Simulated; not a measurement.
# C (Fd-3m, 2 atoms in the cell): optical mode 1 T2g, singlet against strain, fitted and tested on a withheld row

System: C (Fd-3m, 2 atoms in the cell), 2 C in the cell. From the study “C (Fd-3m, 2 atoms in the cell): modes against uniaxial strain along [001]”.

Method: DFT LDA, scalar-relativistic, plane waves, PAW; PAW set soft_1. Settings shared by all rows: cutoff 420 eV. These are harmonic frequencies at zero temperature: anharmonic shifts, linewidths and thermal expansion are left out. The PAW files were made for PBE; the program adapts parts of them to the functional of the run, but their partial waves stay those of PBE, an approximation that was not tested in this session. Only the zone centre was solved, so an instability at another wavevector cannot show here.

Optical modes are counted from below at rest and tracked from member to member by their patterns, and modes that stay within 0.3 cm⁻¹ of each other stand once; labels, where given, are those at rest; the edges not held and the atoms are relaxed in each cell.

Results; the value marked ? is withheld:

```csv
strain (%),"optical mode 1 T2g, singlet (cm⁻¹)"
-4,?
-3,1364.3
-2,1351.2
-1,1337.3
0,1322.6
1,1307.2
2,1291.1
3,1274.3
4,1256.8
```

Fit the rows given and predict the optical mode 1 T2g, singlet at strain = -4 %.

**Law.** A mode that keeps its pattern shifts smoothly with strain, linearly at first; a cubic holds the slope and its change. In symbols, ω = c0 + c1 x + c2 x² + c3 x³, x in %, with optical mode 1 T2g, singlet in cm⁻¹.

**Fit.** Least squares on 8 rows gives c0 = 1322.62, c1 = -15.04, c2 = -0.36916 and c3 = 0.0040404.

```csv
strain (%),computed,fit,computed − fit
-3,1364.3,1364.31,-0.01
-2,1351.2,1351.19,0.01
-1,1337.3,1337.29,0.01
0,1322.6,1322.62,-0.02
1,1307.2,1307.21,-0.01
2,1291.1,1291.10,0.00
3,1274.3,1274.29,0.01
4,1256.8,1256.81,-0.01
```

At zero strain the mode shifts by -15 cm⁻¹, or -1.14 %, for each percent of strain.

**Prediction.** At strain = -4 % the law predicts 1376.61 cm⁻¹. The computed value is 1376.7 cm⁻¹, 0.09 above the prediction (under 0.1 % of it). The row lies beyond the fitted rows, so this is an extrapolation. The miss is 6.7 times the rms residual of the fit, 0.01.

Wall times in the study that this comes from, which may hold more runs than are used here (LDA, C, 2 atoms, cutoff 420 eV), all on 4 threads of Intel Xeon at 2.50GHz (Skylake/Cascade Lake), shared host:

| run | k-mesh | runs | wall time |
| --- | --- | --- | --- |
| cell relaxation | 10×10×10 | 1 | 6.4 s |
| cell relaxation | 12×12×12 | 10 | 5.5 to 19 s each |
| DFPT phonons | 12×12×12 | 9 | 31 to 93 s each |

[Logs are printed without paths, hosts, clocks, repeated set-up lines and the standing remarks that a program may print on its own settings, such as how far it seeks lower states.]

[Hosts, paths, dates, database ids (printed as entryN), source tags and the programs' standing remarks are cut or masked in the printed files.]
